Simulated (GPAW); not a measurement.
Computed results, one entry a study. Some values are withheld and marked by numbers in brackets.

```
! title: Monolayer T-HfS2, strain -3 %: surface electronic structure
! method: DFT, PBEsol, PAW datasets of GPAW, plane waves, scalar-relativistic
! program: GPAW 26.7.0
! settings of one run: cutoff 420 eV, 12×12×1 k-mesh, Fermi-Dirac occupations, smearing width 0.02 eV, gpaw pw, DOS method Gaussian, spectral half width 0.15 eV, supercell matrix ([1, 0, 0], [0, 1, 0], [0, 0, 1]), weights of the smooth orbitals' Fourier coefficients, renormalised
! cost: 2 runs, 3 min in all on 2 MPI ranks of Intel Xeon at 2.80GHz (Skylake/Cascade Lake), shared host (the runs of this entry)
! notes: Spin–orbit coupling is left out, which matters for the heavy atoms here. The affinity uses the Kohn–Sham gap, which is too small, so the true affinity is lower and the true ionisation potential usually higher.
! ionisation potential: [1]
! electron affinity (Kohn–Sham): 5.29 eV
CELL_PARAMETERS angstrom
3.53047 0.00000 0.00000
-1.76524 3.05748 0.00000
0.00000 0.00000 17.85881
ATOMIC_POSITIONS crystal
S 0.33333 0.66667 0.58280
Hf 0.00000 0.00000 0.50000
S 0.66667 0.33333 0.41720
```

Fill in the bracketed values.

[1] ionisation potential (HfS2): 6.15 eV. The valence top of monolayer T-HfS2, strain -3 % lies 6.15 eV below the vacuum and the lowest empty level 5.29 eV.

[Logs are printed without paths, hosts, clocks, repeated set-up lines and the standing remarks that a program may print on its own settings, such as how far it seeks lower states.]

[Hosts, paths, dates, database ids (printed as entryN), source tags and the programs' standing remarks are cut or masked in the printed files.]

[Maps of the electrostatic potential energy from the unnamed code leave out the sawtooth potential of an applied field or a dipole correction, so their vacuum need not be flat; work functions include it.]
